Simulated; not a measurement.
# LuCuTe2: complex band structure, part 2 of 3

How good a tunnel barrier is LuCuTe2, and along which direction does it leak most?

PBE DFT, plane waves, PAW files (the session's first sound run).

So far, gap on path (eV): step 2 (the bulk crystal and its band edges) 0.308.

**5. Decaying states in the gap, plane (001), k-mesh 6×6×4**

Level of this step: PBE DFT, plane waves, PAW files; complex bands by layer matching along the plane's normal.

The same for the (001) plane, at (0, 0), (0.4818, 0.4818) and (0.5, 0), to see how the decay depends on direction.

Input file input.yaml:

```yaml
crystal:
  lattice:
    - [4.2182336522, 0.0, 0.0]
    - [2.1091168261, 3.6530975019, 0.0]
    - [0.0, 0.0, 6.636499]
  atoms:
    - { symbol: Lu, position: [0.0, 0.0, 0.0] }
    - { symbol: Cu, position: [0.0, 0.0, 0.5] }
    - { symbol: Te, position: [0.6666666667, 0.6666666667, 0.272253] }
    - { symbol: Te, position: [0.3333333333, 0.3333333333, 0.727747] }
kpoints:
  mp_grid: { grid: [6, 6, 4] }
scf:
  occupations: { method: fixed }
hamiltonian:
  xc: pbe
output:
  eigenvalues: true
  transmission:
    leads: [[0, 0]]
    kpoints: [[0.0, 0.0], [0.4818, 0.4818], [0.5, 0.0]]
    e_range: [-1.0, 1.31]
    de: 0.05
```

Started as:

```sh
> dft run input.yaml --threads 2 --pin off --max-ram 4096MiB --backend cpu --events-out ev --progress --plain --runs-dir out
```

Numbers of over 12 decimals in the logs are rounded to 6 here.

The program printed:

```text
[...]
Crystal: 4 atoms, lattice volume = 102.266 Å³
Basis set: ecut = 420 eV, 1949 PW (Γ)
Bands: 46, of which v1, the nominal top of the filled ones, is band 38 counted from 1 (37 counted from 0)
Symmetry: 12 space group operations
[...]
k-points: 24 of 144
[...]
SCF iter   1: F=—  HF=-35320.478169 eV  |F-HF|=—  |Δ(HF+E_count)|=         —  Δρ=3.13e-3  dr2=1.61e-2  ethr=1.77e-3  ⟨swp⟩=5.1  Hψ=4061  notcnv=0  defer=110
[...]
SCF iter  10: F=-35320.472260 eV  HF=-35320.472260 eV  |F-HF|=2.65e-9  |Δ(HF+E_count)|=   1.23e-8  Δρ=1.42e-6  dr2=1.88e-9  ethr=3.26e-11  ⟨swp⟩=4.0  Hψ=3014  notcnv=0
SCF 1 converged in 10 iterations: F = -35320.472260 eV  dr2 = 1.88e-9
[...]
transmission: 10 of 30 steps passed
transmission: 20 of 30 steps passed
transmission: 30 of 30 steps passed
SCF converged after 10 iterations
Free energy (F): -35320.472260 eV
[...]
Internal energy: -35320.472260 eV  (E = F + TS)
E sigma→0 (E₀):  -35320.472260 eV
Fermi energy:    11.987583 eV
[...]
--- Band table (eV; the first three rows and the last of 24) ---
  k-point 0: bands = [... 34 lower, 10.7857, 11.2158, 11.2158, 11.6480, 13.5372, 13.9427, 13.9427, 14.1643, ... 4 higher]
  k-point 1: bands = [... 34 lower, 10.2535, 10.4342, 11.6953, 11.6953, 13.3494, 13.7582, 13.7582, 14.7419, ... 4 higher]
  k-point 2: bands = [... 34 lower, 9.8786, 9.8786, 11.9876, 11.9876, 13.1072, 13.5460, 13.5460, 15.1946, ... 4 higher]
  k-point 23: bands = [... 34 lower, 9.9167, 9.9167, 10.9783, 10.9783, 14.0016, 14.1763, 14.1763, 15.3715, ... 4 higher]
--- Transmission ---
  basis      : 139 plane waves across, 10 finite elements along
  points     : 3, as listed
[...]
crystal 0  : Te2Lu1Cu1, at the sites [0, 0], period 6.6365 Å: whole cells are its period
[...]
channels       : 0.000000e0 a spin
[...]
slowest decay  : 0.1010 /Å at (0.0000, 0.0000)
```

It took 70 s on 2 threads of Arm Neoverse N1, shared host; peak memory 0.46 GiB; 71 s of CPU time.

This step gave:

- decay constant at the filling level, zone centre: 0.1011 Å⁻¹
- decay constant at the filling level, slowest listed point: 0.101 Å⁻¹

K parallel (0, 0); values up to 1.5 1/Å, a degenerate pair printed once or twice; energies at which all values exceed this have no row. The Im kz of the slowest decaying states by energy, zero at the highest filled level on the SCF mesh:

```csv
energy (eV),decay 1 (Å⁻¹),decay 2 (Å⁻¹),decay 3 (Å⁻¹),decay 4 (Å⁻¹)
-1.000,0.0687,0.438,0.788,1.13
-0.900,0.0633,0.438,0.796,1.12
-0.800,0.0345,0.437,0.806,1.11
-0.700,0.435,0.816,1.11,-
-0.650,0.433,0.822,1.10,-
-0.550,0.429,0.835,1.09,-
-0.450,0.424,0.852,1.09,-
-0.350,0.418,0.874,1.08,-
-0.250,0.0481,0.411,0.904,1.07
-0.150,0.0682,0.403,0.950,1.06
-0.100,0.0757,0.399,0.983,1.06
0.000,0.00313,0.0878,0.389,1.05
0.100,0.0971,0.125,0.377,1.05
0.200,0.105,0.172,0.365,0.991
0.300,0.110,0.203,0.350,0.895
0.400,0.115,0.226,0.334,0.831
0.450,0.117,0.235,0.325,0.804
0.550,0.119,0.249,0.305,0.760
0.650,0.121,0.257,0.282,0.722
0.750,0.122,0.254,0.261,0.690
0.850,0.121,0.221,0.261,0.661
0.950,0.120,0.179,0.256,0.635
1.000,0.118,0.152,0.252,0.623
1.100,0.0626,0.115,0.241,0.600
1.200,0.109,0.224,0.578,1.04
1.300,0.101,0.199,0.558,1.05
```

K parallel (0, 0). Re kz of states that move upwards against energy, zero at the highest filled level on the SCF mesh:

```csv
energy (eV),channel 1 (Å⁻¹),channel 2 (Å⁻¹),channel 3 (Å⁻¹)
-1.000,-0.154,-,-
-0.900,-0.139,-,-
-0.800,-0.123,-,-
-0.650,-0.0981,0.0857,0.0857
-0.550,-0.0790,0.128,0.128
-0.450,-0.0559,0.169,0.169
-0.350,-0.0167,0.211,0.211
-0.250,0.257,0.257,-
-0.100,0.341,0.341,-
0.000,-,-,-
0.100,-,-,-
0.200,-,-,-
0.300,-,-,-
0.400,-,-,-
0.550,-,-,-
0.650,-,-,-
0.750,-,-,-
0.850,-,-,-
0.950,-,-,-
1.100,-,-,-
1.200,-0.343,-,-
1.300,-0.273,-,-
```

K parallel (0.4818, 0.4818); values up to 1.5 1/Å, a degenerate pair printed once or twice; energies at which all values exceed this have no row. Im kz of the slowest decaying states against energy, zero at the highest filled level on the SCF mesh:

```csv
energy (eV),decay 1 (Å⁻¹),decay 2 (Å⁻¹),decay 3 (Å⁻¹),decay 4 (Å⁻¹)
-1.000,0.0513,0.370,0.461,0.949
-0.800,0.333,0.498,0.960,1.19
-0.600,0.296,0.529,0.967,1.19
-0.400,0.107,0.165,0.250,0.561
-0.200,0.155,0.209,0.237,0.600
0.000,0.153,0.182,0.279,0.655
0.200,0.119,0.131,0.308,0.702
0.400,0.0885,0.327,0.535,0.797
0.600,0.137,0.307,0.340,0.347
0.800,0.152,0.314,0.339,0.348
1.000,0.157,0.300,0.325,0.351
1.200,0.152,0.277,0.305,0.351
```

K parallel (0.5, 0); values up to 1.5 1/Å, a degenerate pair printed once or twice; energies at which all values exceed this have no row. Im kz of the slowest decaying states against energy, zero at the highest filled level on the SCF mesh:

```csv
energy (eV),decay 1 (Å⁻¹),decay 2 (Å⁻¹),decay 3 (Å⁻¹),decay 4 (Å⁻¹)
-1.000,0.0514,0.373,0.459,0.949
-0.900,0.353,0.480,0.955,1.19
-0.800,0.334,0.497,0.960,1.19
-0.700,0.316,0.513,0.964,1.19
-0.650,0.306,0.521,0.966,1.19
-0.550,0.285,0.536,0.969,1.18
-0.450,0.0897,0.136,0.259,0.553
-0.350,0.144,0.187,0.220,0.570
-0.250,0.183,0.222,0.590,0.974
-0.150,0.180,0.249,0.612,0.957
-0.100,0.177,0.260,0.625,0.924
0.000,0.168,0.279,0.656,0.854
0.100,0.152,0.295,0.691,0.778
0.200,0.125,0.307,0.698,0.730
0.300,0.0441,0.318,0.615,0.767
0.400,0.0918,0.327,0.531,0.797
0.450,0.0566,0.111,0.331,0.484
0.550,0.131,0.321,0.337,0.828
0.650,0.143,0.328,0.342,0.842
0.750,0.151,0.327,0.346,0.852
0.850,0.155,0.323,0.349,0.859
0.950,0.158,0.316,0.350,0.863
1.000,0.158,0.311,0.351,0.865
1.100,0.157,0.301,0.351,0.867
1.200,0.154,0.289,0.350,0.867
1.300,0.144,0.276,0.349,0.866
```

At the listed wavevectors the last open channel is at -0.05 eV and the next at +0.35 eV on the grid. At +0.15 eV, the grid energy nearest the filling level (the middle of the gap on the SCF mesh), the slowest state at the listed wavevectors decays with κ = 0.101 Å⁻¹, its amplitude falling by e over 9.9 Å; the first such run, plane (100), gave 0.071 Å⁻¹.

**6. Decay over the two-dimensional zone, plane (001), k-mesh 6×6×4**

The listed points could miss the slowest state, so one energy near mid-gap is solved on a mesh of 18×18.

input.yaml: that of step 5 with these lines changed.

```diff
@@ -18,6 +18,2 @@
   eigenvalues: true
-  transmission:
-    leads: [[0, 0]]
-    kpoints: [[0.0, 0.0], [0.4818, 0.4818], [0.5, 0.0]]
-    e_range: [-1.0, 1.31]
-    de: 0.05
+  transmission: { leads: [[0, 0]], kmesh: [18, 18], e_range: [0.15, 0.16], de: 0.05 }
```

The program printed:

```text
[...]
Crystal: 4 atoms, lattice volume = 102.266 Å³
Basis set: ecut = 420 eV, 1949 PW (Γ)
Bands: 46, of which v1, the nominal top of the filled ones, is band 38 counted from 1 (37 counted from 0)
Symmetry: 12 space group operations
[...]
k-points: 24 of 144
[...]
SCF iter   1: F=—  HF=-35320.478169 eV  |F-HF|=—  |Δ(HF+E_count)|=         —  Δρ=3.13e-3  dr2=1.61e-2  ethr=1.77e-3  ⟨swp⟩=5.1  Hψ=4061  notcnv=0  defer=110
[...]
SCF iter  10: F=-35320.472260 eV  HF=-35320.472260 eV  |F-HF|=2.65e-9  |Δ(HF+E_count)|=   1.23e-8  Δρ=1.42e-6  dr2=1.88e-9  ethr=3.26e-11  ⟨swp⟩=4.0  Hψ=3014  notcnv=0
SCF 1 converged in 10 iterations: F = -35320.472260 eV  dr2 = 1.88e-9
[...]
transmission: 60 of 370 steps passed
transmission: 90 of 370 steps passed
[...]
transmission: 370 of 370 steps passed
SCF converged after 10 iterations
Free energy (F): -35320.472260 eV
[...]
Internal energy: -35320.472260 eV  (E = F + TS)
E sigma→0 (E₀):  -35320.472260 eV
Fermi energy:    11.987583 eV
[...]
--- Band table (eV; the first three rows and the last of 24) ---
  k-point 0: bands = [... 34 lower, 10.7857, 11.2158, 11.2158, 11.6480, 13.5372, 13.9427, 13.9427, 14.1643, ... 4 higher]
  k-point 1: bands = [... 34 lower, 10.2535, 10.4342, 11.6953, 11.6953, 13.3494, 13.7582, 13.7582, 14.7419, ... 4 higher]
  k-point 2: bands = [... 34 lower, 9.8786, 9.8786, 11.9876, 11.9876, 13.1072, 13.5460, 13.5460, 15.1946, ... 4 higher]
  k-point 23: bands = [... 34 lower, 9.9167, 9.9167, 10.9783, 10.9783, 14.0016, 14.1763, 14.1763, 15.3715, ... 4 higher]
--- Transmission ---
  basis      : 139 plane waves across, 10 finite elements along
  points     : 37, standing for a mesh of 18 x 18
[...]
crystal 0  : Te2Lu1Cu1, at the sites [0, 0], period 6.6365 Å: whole cells are its period
[...]
channels       : 0.000000e0 a spin
[...]
slowest decay  : 0.1010 /Å at (0.0000, 0.0000)
```

Wall time 50 s (2 threads); peak memory 0.53 GiB; 81 s of CPU time.

This step gave:

- least decay constant on the mesh: 0.101 Å⁻¹

Slowest decay constant (1/Å; 0 where a channel is open) over k1 and k2. At 0.1500 eV from the Fermi level.

Values, 12 rows by 16 columns, each cell a mean:
```
0.165 0.225 0.248 0.240 0.250 0.249 0.207 0.149 0.124 0.147 0.211 0.272 0.258 0.189 0.137 0.126
0.220 0.253 0.211 0.194 0.239 0.247 0.190 0.142 0.130 0.160 0.216 0.235 0.195 0.145 0.134 0.159
0.274 0.244 0.224 0.238 0.267 0.269 0.216 0.158 0.141 0.153 0.163 0.157 0.147 0.161 0.213 0.263
0.249 0.250 0.247 0.255 0.272 0.253 0.197 0.150 0.135 0.132 0.133 0.138 0.155 0.201 0.262 0.268
0.170 0.182 0.163 0.173 0.187 0.171 0.143 0.125 0.116 0.115 0.122 0.134 0.156 0.181 0.182 0.164
0.142 0.130 0.129 0.138 0.144 0.139 0.126 0.112 0.104 0.111 0.123 0.135 0.143 0.140 0.130 0.126
0.157 0.151 0.163 0.166 0.150 0.132 0.120 0.112 0.113 0.123 0.139 0.161 0.170 0.157 0.149 0.166
0.217 0.235 0.239 0.198 0.156 0.135 0.126 0.124 0.129 0.143 0.178 0.227 0.245 0.223 0.218 0.228
0.277 0.270 0.229 0.170 0.147 0.150 0.153 0.147 0.141 0.165 0.226 0.275 0.272 0.254 0.244 0.259
0.244 0.194 0.153 0.142 0.170 0.201 0.198 0.157 0.135 0.153 0.204 0.256 0.241 0.196 0.200 0.255
0.163 0.129 0.135 0.182 0.252 0.272 0.210 0.144 0.124 0.149 0.205 0.251 0.237 0.223 0.248 0.232
0.143 0.145 0.180 0.240 0.276 0.255 0.191 0.147 0.136 0.157 0.204 0.254 0.269 0.253 0.209 0.171
```
Columns: k1 (b1) from -0.5 to 0.444; rows upwards: k2 (b2) from -0.5 to 0.444.

The least value on the mesh is 0.101 Å⁻¹ at +0.15 eV. At that energy the listed points give about 0.101 Å⁻¹ by interpolation, so the mesh holds no clearly slower state.

**7. Band edges at another level, cutoff 1360.57 eV**

This step: PBE DFT, plane waves, norm-conserving files.

The edges again with norm-conserving files, at the same atoms. Against that run the cutoff is 1361 eV against 420.

Input file input.yaml:

```yaml
crystal:
  lattice:
    - [4.2182336522, 0.0, 0.0]
    - [-2.1091168261, 3.6530975019, 0.0]
    - [0.0, 0.0, 6.636499]
  atoms:
    - { symbol: Lu, position: [0.0, 0.0, 0.0] }
    - { symbol: Cu, position: [0.0, 0.0, 0.5] }
    - { symbol: Te, position: [0.3333333333, 0.6666666667, 0.272253] }
    - { symbol: Te, position: [0.6666666667, 0.3333333333, 0.727747] }
kpoints:
  mp_grid: { grid: [6, 6, 4] }
  band_path: { path: [VBM, CBM], npoints: 30 }
scf:
  occupations: { method: fixed }
hamiltonian:
  xc: pbe
  pseudopotentials: { kind: nc }
output:
  eigenvalues: true
```

The program printed:

```text
[...]
Crystal: 4 atoms, lattice volume = 102.266 Å³
Basis set: ecut = 1360.569312 eV, 11679 PW (Γ)
Bands: 46, of which v1, the nominal top of the filled ones, is band 38 counted from 1 (37 counted from 0)
Symmetry: 12 space group operations
[...]
k-points: 24 of 144
[...]
SCF iter   1: F=—  HF=-17813.258392 eV  |F-HF|=—  |Δ(HF+E_count)|=         —  Δρ=4.77e-1  dr2=4.47e2  ethr=3.10e-3  ⟨swp⟩=6.2  Hψ=4610  notcnv=0  defer=119
[...]
SCF iter  12: F=-17800.853031 eV  HF=-17800.853031 eV  |F-HF|=6.95e-9  |Δ(HF+E_count)|=   2.52e-6  Δρ=6.18e-6  dr2=2.26e-8  ethr=1.32e-10  ⟨swp⟩=20.6  Hψ=9283  notcnv=0
SCF 1 converged in 12 iterations: F = -17800.853031 eV  dr2 = 2.26e-8
NSCF: frozen V_eff on 34 k-points
[...]
SCF converged after 12 iterations
Free energy (F): -17800.853031 eV
[...]
Internal energy: -17800.853031 eV  (E = F + TS)
E sigma→0 (E₀):  -17800.853031 eV
Fermi energy:    12.376953 eV
[...]
--- Band table (eV; the first three rows and the last of 24) ---
  k-point 0: bands = [... 34 lower, 11.1738, 11.6123, 11.6123, 12.0441, 13.9286, 14.3326, 14.3326, 14.5554, ... 4 higher]
  k-point 1: bands = [... 34 lower, 10.6468, 10.8276, 12.0865, 12.0865, 13.7391, 14.1489, 14.1489, 15.1365, ... 4 higher]
  k-point 2: bands = [... 34 lower, 10.2741, 10.2741, 12.3770, 12.3770, 13.4983, 13.9376, 13.9376, 15.5888, ... 4 higher]
  k-point 23: bands = [... 34 lower, 10.2974, 10.2974, 11.3668, 11.3668, 14.3926, 14.5676, 14.5676, 15.7731, ... 4 higher]
```

The job ended after 3.9 min (2 threads; peak memory 0.83 GiB).

Numbers from this step:

- free energy: -17800.8530 eV
- Fermi energy: 12.38 eV
- gap on the k-mesh: 0.3416 eV
- gap on path: 0.3107 eV, by band count; negative where bands overlap
- direct gap on path: 0.9417 eV
- edge places on path: 0, 0.8381 1/A along the path

Electronic bands along the path, in eV, zero at the Fermi level (highest filled level under fixed occupations); v1 is the highest filled band, c1 the lowest empty one:

```csv
point,v4,v3,v2,v1,c1,c2,c3,c4
VBM,-2.10,-2.10,0.00,0.00,1.12,1.56,1.56,3.21
halfway,-1.94,-1.77,-1.36,-0.69,0.57,2.01,2.78,3.38
CBM,-2.17,-2.15,-0.81,-0.63,0.31,1.64,3.00,3.36
```

The searched edges give 0.311 eV, under the 0.342 eV of the mesh, which misses an edge.

**8. Complex bands at another level**

This step: PBE DFT, plane waves, norm-conserving files; complex bands by layer matching along the plane's normal.

The complex bands at that level, over its own gap, at (0, 0) and (0, -0.3672).

Input file input.yaml:

```yaml
crystal:
  lattice:
    - [4.2182336522, 0.0, 0.0]
    - [0.0, 6.636499, 0.0]
    - [-2.1091168261, 0.0, 3.6530975019]
  atoms:
    - { symbol: Lu, position: [0.0, 0.0, 0.0] }
    - { symbol: Cu, position: [0.0, 0.5, 0.0] }
    - { symbol: Te, position: [0.6666666667, 0.727747, 0.3333333333] }
    - { symbol: Te, position: [0.3333333333, 0.272253, 0.6666666667] }
kpoints:
  mp_grid: { grid: [6, 4, 6] }
scf:
  occupations: { method: fixed }
hamiltonian:
  xc: pbe
  pseudopotentials: { kind: nc }
output:
  eigenvalues: true
  transmission:
    leads: [[0, 0]]
    kpoints: [[0.0, 0.0], [0.0, -0.3672]]
    e_range: [-1.0, 1.31]
    de: 0.06
```

The program printed:

```text
Engine: dft, aarch64-unknown-linux-gnu
Pseudopotentials: kind: nc
Pseudopotential: Lu, nc, valence charge 25, recommended cutoff 1360.569312 eV (normal), Lu.nc.paw (PseudoDojo's, or run here from an input of PseudoDojo's: the run reads no file of this project's for it)
Pseudopotential: Cu, nc, valence charge 19, recommended cutoff 1251.723767 eV (normal), Cu.nc.paw
Pseudopotential: Te, nc, valence charge 16, recommended cutoff 1120 eV (normal), Te.nc.paw
Functional definition: PBE
  parameter kappa = 0.804
  parameter beta = 0.066725
  exchange = pbe_x(kappa = kappa, mu = beta*pi^2/3)
  correlation = pbe_c(beta = beta)
Error: memory limit exceeded: the `transmission` phase of `transmission` needs 4.08 GiB against the run's memory maximum of 4.00 GiB; largest carriers: transmission 3.74 GiB, unmodelled-tail allowance 0.30 GiB, source scf tables 0.04 GiB, source scf state 0.00 GiB; the layers of output.transmission grow with the square of the cell's cross-section: a lower cutoff or a narrower output.transmission.e_range takes less, and so, most of all in a narrow cell, does a wider de; where no e_range is typed, a fill by count is planned with a gap of 40 thermal energies
with nothing else changed it takes a maximum of at least 4.09 GiB, with nothing to spare, and 4.50 GiB leaves up to a tenth: --max-ram 4.50GiB where that set the maximum, else more of the term that did, and with no share typed, where 4.50 GiB is over 0.88 of the host's memory or its container's limit, a share of 0.88 or more that holds the maximum too (--max-ram-frac F), where one does; The budget is ten elevenths of [...]
`transmission` follows the SCF: where the deck gives it k-points, a mesh or a band count of its own, those are what to reduce (not on a resume, whose deck is fixed)
```

It took 0.46 s on 2 threads; peak memory 0.17 GiB.

The input was rejected at the start.

The program's message: “Error: memory limit exceeded: the `transmission` phase of `transmission` needs 4.08 GiB against the run's memory maximum of 4.00 GiB; largest carriers: transmission 3.74 GiB, unmodelled-tail allowance …”

**9. A check of the settings**

This step: PBE DFT, plane waves, PAW files; complex bands by layer matching along the plane's normal; changed: kpoints.mp_grid.grid = [0, 4, 6], scf.max_iter = 100.

This run repeats an earlier one, its twin (the complex run, plane (100)), with two settings changed (kpoints.mp_grid.grid, scf.max_iter; files written aside). The setting was drawn as a possible misstep, on purpose. Where the input is shown as a difference, that is against the step before, not the twin.

input.yaml: that of step 8 with these lines changed.

```diff
@@ -11,8 +11,8 @@
 kpoints:
-  mp_grid: { grid: [6, 4, 6] }
+  mp_grid: { grid: [0, 4, 6] }
 scf:
   occupations: { method: fixed }
+  max_iter: 100
 hamiltonian:
   xc: pbe
-  pseudopotentials: { kind: nc }
 output:
@@ -21,3 +21,3 @@
     leads: [[0, 0]]
-    kpoints: [[0.0, 0.0], [0.0, -0.3672]]
+    kpoints: [[0.0, 0.0], [0.0, -0.3698], [0.4818, -0.3698]]
     e_range: [-1.0, 1.31]
```

The program printed:

```text
Error: invalid value for `kpoints.mp_grid.grid`: each dimension must be in 1..=255
```

It took 0.16 s on 2 threads; peak memory 0.08 GiB.

The program refused the input before any cycle.

The program's message: “Error: invalid value for `kpoints.mp_grid.grid`: each dimension must be in 1..=255”

The change that led to it: kpoints.mp_grid.grid = [0, 4, 6].

[end of part 2 of 3]

[Logs are printed without paths, hosts, clocks, repeated set-up lines and the standing remarks that a program may print on its own settings, such as how far it seeks lower states.]

[Hosts, paths, dates, database ids (printed as entryN), source tags and the programs' standing remarks are cut or masked in the printed files.]
